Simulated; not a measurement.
# H_i (bond centre, by O) in La2O3 (P-3m1), charge −1, part 2 of 2

Aim: the structure, spin and electronic states of H_i (bond centre, by O) in La2O3 (P-3m1) with charge −1. The model is a cell of 90 host atoms with 1 H put in.

Plane-wave PAW DFT, PBE; relaxation and single points of a defect supercell at fixed charge in a uniform background.

So far: Starting point; Relaxation, PBE.

### 3. Levels and charges at this geometry

Level of this step: plane-wave PAW DFT, PBE; single point of a charged defect supercell on the structure relaxed with PBE; PAW set soft_1.

This run also reports how far each state near the gap is spread.

qm1.point/input.yaml reads:

```yaml
crystal:
  checkpoint: "../qm1.relax_smeared.run"
  host: checkpoint
total_charge: -1
basis:
  ecutwfc: 420
  xc_grid: 2
hamiltonian:
  xc: pbe
  pseudopotentials: { kind: paw, paw: { folder: soft_1 } }
kpoints:
  mp_grid: { grid: [1, 1, 1] }
scf:
  occupations: { method: fermi_dirac, width: 0.01 }
  max_iter: 100
output:
  forces: true
  eigenvalues: true
  charged_corrections:
    epsilon: [4.91, 4.91, 4.84]
    static_epsilon: [26.3, 26.3, 27.07]
    defect_position: [0.611111, 0.722222, 0.438441]
  eigenstates: { localisation: true }
  populations: true
  band_densities: [{ bands: [v1, v1] }, { bands: [c1, c1] }]
  write_density: true
  write_potential: true
  volumetric_format: npy
checkpoint:
  read: "../qm1.relax_smeared.run"
  write: "../qm1.point.run"
  compress: false
  write_wavefunctions: false
  write_every: 100000
```

On the command line:

```bash
> dft run input.yaml --threads 4 --pin off --max-ram 11304MiB --backend cpu --events-out ev --progress --plain --runs-dir out
```

Numbers of over 12 decimals in the logs are rounded to 6 here.

The log of the run:

```text
[...]
crystal.checkpoint: the structure is that of <dir>, a `relax` run, at its step 19: its result, under pbe at a charge of -1 e; 91 atoms read, 0 with a starting moment; crystal.structure_sha256 for this input is
La: projections on atomic orbitals take those of the free atom [Kr 4d10] 4f0 5s2 5p6 5d1 6s2, of charge +0.00 (hamiltonian.pseudopotentials.projection_atoms); the dataset's partial waves leave at most 1.9e-5 of an orbital's norm unspanned inside its sphere
[...]
Crystal: 91 atoms, lattice volume = 1497.829 Å³
Basis set: ecut = 420 eV, 29333 PW (Γ), exchange–correlation on 160×160×180 points (8 copies of the dense FFT grid, shifted against one another)
Bands: 452, of which v1, the nominal top of the filled ones, is band 361 counted from 1 (360 counted from 0)
Symmetry: 1 space group operations
[...]
k-points: 1
[...]
Stability of the state it starts from, as read at its close in the unpolarized treatment: not read negative (Ritz values of 1 − χ₀K, real part plus size of imaginary part, from 1.1 to 1.4, by its mixing steps under no symmetry)
[...]
SCF iter   1: F=—  HF=-255827.684735 eV  |F-HF|=—  |Δ(HF+E_count)|=         —  Δρ=2.30e-6  dr2=6.75e-8  ethr=2.96e-11  ⟨swp⟩=6.0  Hψ=1153  notcnv=0
[...]
SCF iter   2: F=-255827.684735 eV  HF=-255827.684735 eV  |F-HF|=1.28e-9  |Δ(HF+E_count)|=   3.78e-9  Δρ=1.12e-6  dr2=1.74e-8  ethr=9.35e-12  ⟨swp⟩=8.0  Hψ=2632  notcnv=0
SCF 1 converged in 2 iterations: F = -255827.684735 eV  dr2 = 1.74e-8
[...]
SCF converged after 2 iterations
Free energy (F): -255827.684735 eV
[...]
Internal energy: -255827.684735 eV  (E = F + TS)
E sigma→0 (E₀):  -255827.684735 eV
Fermi energy:    11.753671 eV
[...]
--- Forces (eV/Å), atoms counted from 1 ---
  atom   1  La    -0.00023660     0.00005323     0.00109622
  atom   2  La    -0.00059375     0.00016838    -0.00139228
  [... 38 atoms left out ...]
  atom  41  La     0.00057564     0.00043602     0.00045465
  [... 2 atoms left out ...]
  atom  44  O      0.00044413    -0.00146990    -0.00135852
  [... 2 atoms left out ...]
  atom  47  La     0.00017528     0.00008179    -0.00035410
  [... 3 atoms left out ...]
  atom  51  La     0.00048832     0.00092481     0.00032108
  [... 8 atoms left out ...]
  atom  60  O     -0.00032607    -0.00122126     0.00000564
  [... 20 atoms left out ...]
  atom  81  La    -0.00063684    -0.00021195     0.00090169
  [... 2 atoms left out ...]
  atom  84  O      0.00096672    -0.00004304    -0.00004235
  [... 2 atoms left out ...]
  atom  87  La     0.00158038     0.00047059    -0.00171382
  [... 2 atoms left out ...]
  atom  90  O     -0.00082457     0.00030373     0.00001300
  atom  91  H      0.00010301    -0.00029922     0.00366394
  max |Σ_I F_I| component: 4.56e-5 eV/Å
[...]
F Makov-Payne    = n/a  (the rows are of the electrons' constant alone; dft place-levels tells what screens the charge)
[...]
--- Band table (eV) ---
[...]
--- Löwdin populations: 91 sites ---
  site symbol       q [e]
     0     La     10.1597
     1     La     10.1656
  [... 38 atoms left out ...]
    40     La     10.1540
  [... 2 atoms left out ...]
    43      O      6.4898
  [... 2 atoms left out ...]
    46     La     10.1440
  [... 3 atoms left out ...]
    50     La     10.2428
  [... 8 atoms left out ...]
    59      O      6.6445
  [... 20 atoms left out ...]
    80     La     10.1540
  [... 2 atoms left out ...]
    83      O      6.4898
  [... 2 atoms left out ...]
    86     La     10.1441
  [... 2 atoms left out ...]
    89      O      6.6441
    90      H      1.1337
  spilling = 0.002058 (of n_electrons = 722.000000)
--- Band densities, each state counted as filled ---
  window                                       electrons  max residual (eV)  cut levels
  bands: [v1, v1]                               2.000000             1.6e-9           0
  bands: [c1, c1]                               2.000000             3.6e-5           1
```

It took 22 s on 4 threads of Arm Neoverse V1, shared host; peak memory 2.1 GiB.

States next to the filling edge at the first k-point, on the run's own zero (eigenstates.tsv). The participation number counts the atoms that a state is spread over, of 91; bands count from 0.

```csv
spin,band,energy (eV),occupation,participation,largest share on,share
both,355,9.337,2.00,40.5,O15,0.07
both,356,9.337,2.00,40.6,O25,0.06
both,357,9.369,2.00,31.2,O78,0.07
both,358,9.375,2.00,32.0,O50,0.08
both,359,9.375,2.00,31.9,O40,0.09
both,360,10.272,2.00,5.9,H91,0.35
both,361,13.242,0.00,74.7,La47,0.03
both,362,13.242,0.00,74.7,La87,0.03
both,363,13.383,0.00,61.6,La71,0.05
both,364,13.388,0.00,54.4,La87,0.04
both,365,13.388,0.00,54.4,La47,0.04
```

Under PBE at the zone centre alone, the highest filled state is spread over 6 of 91 atoms, and the lowest empty one, 2.97 eV above it, is spread over 75 of 91 atoms.

Löwdin populations of the atoms near the centre, and their excess over far atoms of the same element, which can also hold differences between inequivalent host sites (the log counts sites from 0):

```csv
atom,distance from the centre (Å),electrons,excess
La51,1.45,10.243,0.079
O90,1.58,6.644,0.087
H91,1.68,1.134,-
O44,2.45,6.490,-0.067
O84,2.45,6.490,-0.067
La47,3.00,10.144,-0.020
La87,3.00,10.144,-0.020
La41,3.11,10.154,-0.010
```

Smooth density of the highest filled band in the ac plane at fractional y = 0.722, through the centre.

Ten steps, logarithmic in the rise over the least value, from '0' (0.00 Å⁻³) to '9' (0.17 Å⁻³), each cell a mean:
```
000000000000110123310011000000000
000000000000000012210000000000000
000000000000001343332000000000000
000000000000001233331000000000000
000000000000000134420000000000000
000000000000001357642000000000000
000000000000000135520000000000000
000000110000001357742100000111000
000000000000000134421000000010000
000000000001001466653001000000000
000000000013213689975123100000000
000000001015522689974155300000000
000000011104531467752144201100000
000000000001221233321121000000000
000000000000013465554210000000000
000000000000001134321000000000000
000000000000000134420000000000000
000000000000000012210000000000000
000000000000000001100000000000000
000000000000000012200000000000000
000000000000000001100000000000000
000000000000000012210000000000000
000000000000000012110000000000000
000000000001210022210021000000000
```
Columns run along a (11.8 Å), rows up along c (12.4 Å).

Smooth density of the lowest empty band in the ac plane at fractional y = 0.722, through the centre.

Values in units of 1e-3 Å⁻³, 13 rows by 16 columns, each cell a mean:
```
0.1 0.1 0.4 0.6 0.3 0.2 0.2 0.6 2.5 0.9 0.2 0.2 0.2 0.6 0.4 0.1
2.0 2.6 2.9 2.9 3.7 2.3 2.6 4.4 2.6 4.3 3.0 2.2 3.5 3.0 2.8 2.9
3.8 4.0 3.1 1.5 3.6 3.6 3.2 2.0 0.7 1.6 3.1 3.6 3.7 1.8 2.6 4.1
4.1 2.8 0.7 0.7 1.3 4.0 3.6 0.8 4.7 1.1 3.1 4.3 1.7 0.6 0.7 2.4
3.7 2.1 0.5 1.2 0.8 4.2 4.9 1.3 1.2 1.0 4.3 4.8 1.2 1.0 0.6 1.6
0.6 0.3 0.2 0.4 0.1 0.7 0.9 0.3 0.1 0.2 0.8 0.8 0.2 0.3 0.3 0.2
0.1 0.1 0.3 0.5 0.3 0.2 0.1 0.2 0.4 0.2 0.1 0.2 0.3 0.5 0.3 0.1
0.7 0.8 0.8 1.0 0.9 0.6 0.4 0.5 1.7 0.7 0.4 0.6 0.9 0.9 0.9 0.8
2.7 3.6 4.4 3.7 5.0 3.2 3.3 4.6 2.8 4.4 3.5 3.0 4.7 4.0 4.2 3.9
2.6 2.1 0.9 0.3 1.7 3.4 3.7 2.4 0.3 2.0 3.6 3.6 2.1 0.4 0.7 2.0
2.7 1.6 0.6 1.6 1.0 3.8 3.6 0.9 2.4 0.8 3.1 4.1 1.4 1.3 0.9 1.2
1.5 0.8 0.3 0.7 0.4 1.9 1.6 0.3 1.6 0.4 1.3 2.1 0.6 0.5 0.4 0.6
0.1 0.1 0.2 0.3 0.2 0.1 0.1 0.3 0.7 0.3 0.1 0.1 0.1 0.3 0.2 0.1
```
Columns run along a (11.8 Å), rows up along c (12.4 Å).

Valence density in the ac plane at fractional y = 0.722, through the centre. It is the smooth field of the valence electrons, not physical close to the nuclei.

Values in e/Å³, 13 rows by 16 columns, each cell a mean:
```
0.9 0.4 0.4 0.6 0.3 0.6 0.4 0.4 0.8 0.5 0.4 0.7 0.3 0.5 0.5 0.3
0.1 0.2 1.2 1.5 0.6 0.1 0.1 0.7 1.5 0.9 0.1 0.1 0.4 1.4 1.3 0.3
0.0 0.1 0.4 0.6 0.2 0.0 0.0 0.2 0.5 0.3 0.0 0.0 0.1 0.5 0.5 0.1
0.0 0.1 0.4 0.7 0.2 0.0 0.0 0.3 1.4 0.6 0.1 0.0 0.1 0.6 0.5 0.1
0.1 0.1 0.5 1.1 0.2 0.1 0.1 0.2 0.5 0.3 0.1 0.1 0.2 0.9 0.7 0.1
0.4 0.2 0.1 0.1 0.1 0.2 0.1 0.1 0.3 0.2 0.1 0.2 0.1 0.1 0.1 0.2
1.6 0.6 0.1 0.2 0.3 0.8 0.4 0.1 0.3 0.2 0.3 0.8 0.4 0.2 0.1 0.4
0.2 0.2 0.9 1.2 0.5 0.2 0.1 0.5 1.1 0.6 0.1 0.2 0.4 1.1 1.0 0.3
0.0 0.1 0.9 1.2 0.4 0.1 0.1 0.6 1.4 0.8 0.1 0.0 0.3 1.1 1.0 0.2
0.0 0.0 0.2 0.3 0.1 0.0 0.0 0.1 0.3 0.2 0.0 0.0 0.1 0.3 0.2 0.1
0.0 0.1 0.7 1.4 0.3 0.0 0.0 0.3 1.3 0.5 0.1 0.0 0.2 1.1 1.0 0.1
0.1 0.1 0.3 0.4 0.1 0.1 0.1 0.2 0.7 0.3 0.1 0.1 0.1 0.4 0.3 0.1
1.1 0.4 0.1 0.1 0.2 0.8 0.5 0.1 0.1 0.1 0.4 0.9 0.2 0.1 0.1 0.3
```
Columns run along a (11.8 Å), rows up along c (12.4 Å).

### 4. A variation

The first relaxation is repeated from undisplaced atoms, with a change in its input.

qm1.try0/input.yaml reads:

```yaml
crystal:
  lattice:
    - [11.82171805, -9.0e-08, 0.0]
    - [-5.91085895, 10.23790819, 0.0]
    - [0.0, 0.0, 12.37571901]
  atoms:
    - { symbol: La, position: [0.22222222, 0.11111111, 0.37631461] }
    - { symbol: La, position: [0.11111111, 0.22222222, 0.12368539] }
[... 38 atom lines left out ...]
    - { symbol: La, position: [0.55555556, 0.44444444, 0.37631461] }
[... 2 atom lines left out ...]
    - { symbol: O, position: [0.44444444, 0.55555556, 0.32265614] }
[... 2 atom lines left out ...]
    - { symbol: La, position: [0.44444444, 0.55555556, 0.62368539] }
[... 3 atom lines left out ...]
    - { symbol: La, position: [0.55555556, 0.77777778, 0.37631461] }
[... 6 atom lines left out ...]
    - { symbol: O, position: [0.55555556, 0.77777778, 0.67734386] }
[... 1 atom line left out ...]
    - { symbol: O, position: [0.33333333, 0.66666667, 0.5] }
[... 9 atom lines left out ...]
    - { symbol: O, position: [0.66666667, 0.0, 0.5] }
[... 10 atom lines left out ...]
    - { symbol: La, position: [0.88888889, 0.77777778, 0.37631461] }
[... 2 atom lines left out ...]
    - { symbol: O, position: [0.77777778, 0.88888889, 0.32265614] }
[... 2 atom lines left out ...]
    - { symbol: La, position: [0.77777778, 0.88888889, 0.62368539] }
[... 2 atom lines left out ...]
    - { symbol: O, position: [0.66666667, 0.66666667, 0.5] }
    - { symbol: H, position: [0.611111, 0.722222, 0.438441] }
  host:
    repeats: [3, 3, 2]
    atoms:
      - { symbol: La, position: [0.66666667, 0.33333333, 0.75262921] }
      - { symbol: La, position: [0.33333333, 0.66666667, 0.24737079] }
      - { symbol: O, position: [0.66666667, 0.33333333, 0.35468773] }
      - { symbol: O, position: [0.33333333, 0.66666667, 0.64531227] }
      - { symbol: O, position: [0.0, 0.0, 0.0] }
total_charge: -1
basis:
  ecutwfc: 420
  xc_grid: 2
hamiltonian:
  xc: pbe
  pseudopotentials: { kind: paw, paw: { folder: soft_1 } }
kpoints:
  mp_grid: { grid: [1, 1, 1] }
scf:
  occupations: { method: fermi_dirac, width: 0.01 }
  max_iter: 100
output:
  forces: true
  charged_corrections:
    epsilon: [4.91, 4.91, 4.84]
    static_epsilon: [26.3, 26.3, 27.07]
    defect_position: [0.611111, 0.722222, 0.438441]
relax:
  f_tol: 0.01
  max_steps: 40
  escape_saddle: false
```

The log of the run:

```text
[...]
Warning: the atoms were moved onto the symmetric positions of the space group found under crystal.symmetry.tolerance 1.0e-5 (fractional; [...]
[...]
Crystal: 91 atoms, lattice volume = 1497.829 Å³
Basis set: ecut = 420 eV, 29333 PW (Γ), exchange–correlation on 160×160×180 points (8 copies of the dense FFT grid, shifted against one another)
Bands: 452, of which v1, the nominal top of the filled ones, is band 361 counted from 1 (360 counted from 0)
Symmetry: 2 space group operations
[...]
k-points: 1
[...]
SCF iter   1: F=—  HF=-255831.072423 eV  |F-HF|=—  |Δ(HF+E_count)|=         —  Δρ=7.06e-2  dr2=7.99e1  ethr=3.10e-3  ⟨swp⟩=4.0  Hψ=1887  notcnv=0  defer=7
[...]
SCF iter  15: F=-255820.346069 eV  HF=-255820.346070 eV  |F-HF|=4.03e-7  |Δ(HF+E_count)|=   4.21e-8  Δρ=5.63e-6  dr2=6.07e-7  ethr=3.46e-10  ⟨swp⟩=3.0  Hψ=1648  notcnv=0
SCF 1 converged in 15 iterations: F = -255820.346069 eV  dr2 = 6.07e-7
[...]
relax step   1: F+E_penalty+E_count = -255820.34606937 eV  Δ(F+E_penalty+E_count) = +0.000e0 eV  max|allowed force component| = 1.083e1 eV/Å  Δτ_max = 0.0000 Å  (15 SCF iters, dr2 threshold 2.50e-6 eV, accepted)
[...]
relax step   2: F+E_penalty+E_count = -255823.26035444 eV  Δ(F+E_penalty+E_count) = -2.914e0 eV  max|allowed force component| = 3.252e0 eV/Å  Δτ_max = 0.1948 Å  (11 SCF iters, dr2 threshold 1.00e-4 eV, accepted)
[...]
relax step   5: F+E_penalty+E_count = -255826.00743628 eV  Δ(F+E_penalty+E_count) = -7.929e-1 eV  max|allowed force component| = 1.832e0 eV/Å  Δτ_max = 0.1956 Å  (7 SCF iters, dr2 threshold 1.00e-4 eV, accepted)
[...]
relax step  10: F+E_penalty+E_count = -255827.62064934 eV  Δ(F+E_penalty+E_count) = -6.538e-2 eV  max|allowed force component| = 1.981e-1 eV/Å  Δτ_max = 0.2000 Å  (7 SCF iters, dr2 threshold 1.44e-5 eV, accepted)
[...]
relax step  15: F+E_penalty+E_count = -255827.67061943 eV  Δ(F+E_penalty+E_count) = -3.292e-3 eV  max|allowed force component| = 1.951e-1 eV/Å  Δτ_max = 0.1925 Å  (7 SCF iters, dr2 threshold 2.28e-6 eV, accepted)
[...]
relax step  19: F+E_penalty+E_count = -255827.68471763 eV  Δ(F+E_penalty+E_count) = -8.012e-5 eV  max|allowed force component| = 6.302e-3 eV/Å  Δτ_max = 0.0037 Å  (6 SCF iters, accepted)
NSCF: frozen V_eff on 1 k-points
[...]
SCF converged after 6 iterations
Free energy (F): -255827.684718 eV
[...]
Internal energy: -255827.684718 eV  (E = F + TS)
E sigma→0 (E₀):  -255827.684718 eV
Fermi energy:    11.753551 eV
[...]
--- Forces (eV/Å), atoms counted from 1 ---
  atom   1  La    -0.00017143     0.00009897    -0.00044707
  atom   2  La     0.00012071    -0.00006969     0.00163986
  [... 38 atoms left out ...]
  atom  41  La     0.00120333    -0.00150191     0.00007816
  [... 2 atoms left out ...]
  atom  44  O      0.00095112     0.00192829    -0.00400017
  [... 2 atoms left out ...]
  atom  47  La     0.00022726     0.00048224     0.00134535
  [... 3 atoms left out ...]
  atom  51  La    -0.00089207     0.00051504     0.00520739
  [... 8 atoms left out ...]
  atom  60  O      0.00134351     0.00108512     0.00086409
  [... 9 atoms left out ...]
  atom  70  O     -0.00026799    -0.00170607     0.00086409
  [... 13 atoms left out ...]
  atom  84  O     -0.00119439    -0.00178784    -0.00400017
  [... 2 atoms left out ...]
  atom  87  La    -0.00030400    -0.00043793     0.00134535
[...]
atom  90  O     -0.00086308     0.00049830     0.00133794
  atom  91  H     -0.00036120     0.00020854    -0.00357502
  max |Σ_I F_I| component: 2.49e-5 eV/Å
[...]
--- Band table (eV) ---
[...]
--- Relaxed structure (19 steps of the walk, 18 accepted, 0 SCFs on fresh bases) ---
  F+E_penalty+E_count = -255827.68471763 eV   max|allowed force component| = 6.302e-3 eV/Å
  atoms:
    - { symbol: La, position: [0.222822, 0.110512, 0.376394] }
    - { symbol: La, position: [0.112310, 0.221023, 0.123469] }
[...]
- { symbol: La, position: [0.557822, 0.444575, 0.375956] }
[...]
- { symbol: O, position: [0.445613, 0.556102, 0.319336] }
[...]
- { symbol: La, position: [0.449255, 0.563318, 0.625762] }
[...]
- { symbol: La, position: [0.556133, 0.777201, 0.365182] }
[...]
- { symbol: O, position: [0.307549, 0.652881, 0.495681] }
    [... 9 atoms left out ...]
    - { symbol: O, position: [0.680452, 0.025784, 0.495681] }
    [... 13 atoms left out ...]
    - { symbol: O, position: [0.777231, 0.887720, 0.319336] }
    [... 2 atoms left out ...]
    - { symbol: La, position: [0.770016, 0.884078, 0.625762] }
    [... 2 atoms left out ...]
    - { symbol: O, position: [0.680557, 0.652776, 0.495669] }
    - { symbol: H, position: [0.556262, 0.777072, 0.539219] }
```

Wall time 6.3 min (4 threads); peak memory 2.4 GiB.

The change under test: symmetric start. Keys that steer the run, such as step limits, occupations and the start, can differ too, as the input shows.

Step by step:

```csv
step,energy less that of the first step (eV),largest force component (eV/Å)
1,0.0000,10.8283
2,-2.9143,3.2519
3,-4.1769,1.6331
4,-4.8684,1.8640
5,-5.6614,1.8321
6,-6.2996,1.5386
7,-6.6853,1.1075
8,-7.0048,0.5174
9,-7.2092,0.2565
10,-7.2746,0.1981
11,-7.2538,0.4344
12,-7.2959,0.0414
13,-7.3074,0.0404
14,-7.3213,0.0490
15,-7.3246,0.1951
16,-7.3329,0.0841
17,-7.3376,0.0496
18,-7.3386,0.0124
19,-7.3386,0.0063
```

Relaxation step 11 was tried and not accepted.

The run keeps the 2 symmetry operations that it works with, so distortions that break them were not tested.

The atoms that moved most (Å):

```csv
atom,dx,dy,dz,length
H91,-0.973,0.562,1.247,1.678
O58,0.010,-0.006,0.381,0.381
O90,0.246,-0.142,-0.054,0.289
O60,-0.223,-0.141,-0.053,0.270
O70,0.011,0.264,-0.053,0.270
O53,0.011,-0.006,-0.190,0.190
La56,0.011,-0.006,0.160,0.160
La51,0.010,-0.006,-0.138,0.138
```

With the change (symmetric start) the relaxation ends 0.000 eV above the first, level with it.

From the caveats of place-levels on the PBE run of this state at the zone centre alone, each cut to its opening words:

- charge −1: its only k-point is the zone centre, where a defect's energies can be off by tenths of an eV or more
- charge −1: its displacements don't fall off away from the defect: farther atoms stand 0.013 Å off the host's places

The relaxation ends 81 meV an atom lower, with a largest force component of 0.0063 eV/Å.

### 5. Results

- charge: −1
- total moment: none, the run has no spin polarisation
- energy gained in the first finished relaxation of this state as set up: 8.33 eV, from the start as set up
- largest displacement from the places given at the start: 1.68 Å
- neighbours of H91: O 2.09, La 2.15, La 2.44, La 2.44, La 2.44, O 2.60, O 2.60, O 2.60 Å
- correction by place-levels, image charge and alignment (PBE): 0.03 eV
- highest filled state at the first k-point: spread over 6 of 91 atoms
- lowest empty state at the first k-point: 2.97 eV above it, spread over 75 of 91 atoms

In words: At charge −1 the cell relaxes by 8.33 eV from its start (a figure that depends in part on that start) in its first finished relaxation; after the last one (PBE) atoms stand up to 1.68 Å from the places given at the start; at the first k-point the highest filled state is spread over 6 of 91 atoms and the lowest empty one lies 2.97 eV above it. place-levels (PBE) holds charge −1 at 0 μB, and puts (+1/−1) at 2.64 eV above the valence top, with a gap of 3.84 eV. The energy fell by 8.325 eV from the randomly displaced start; against the sites as typed, H91 ends farthest off, by 1.68 Å, once the mean shift is taken out. H91 ends 1.68 Å from where it was put, so the defect's name tells the start alone. Against a neutral run at the same places, place-levels reads the difference in charge as narrow (2.12 Å where it is widest against the cell, wide from 2.14 Å); the carrier so read can be that of either run. With the change (symmetric start) the relaxation ends 0.000 eV above the first, level with it. What this leaves open: sampling at the zone centre alone can move energies of charged and open-shell states by tenths of an eV or more in cells of this size; PBE makes the gap too small and tends to spread out bound carriers; spin–orbit coupling, which can matter with heavy atoms, is left out.

[Logs are printed without paths, hosts, clocks, repeated set-up lines and the standing remarks that a program may print on its own settings, such as how far it seeks lower states.]

[Hosts, paths, dates, database ids (printed as entryN), source tags and the programs' standing remarks are cut or masked in the printed files.]

[A defect's name tells the site on which it was built; relaxed atoms can leave that site.]

[For some hosts the program warned that the k-mesh of the response run may be too coarse for force constants and the static dielectric constant; such warnings are not shown here.]
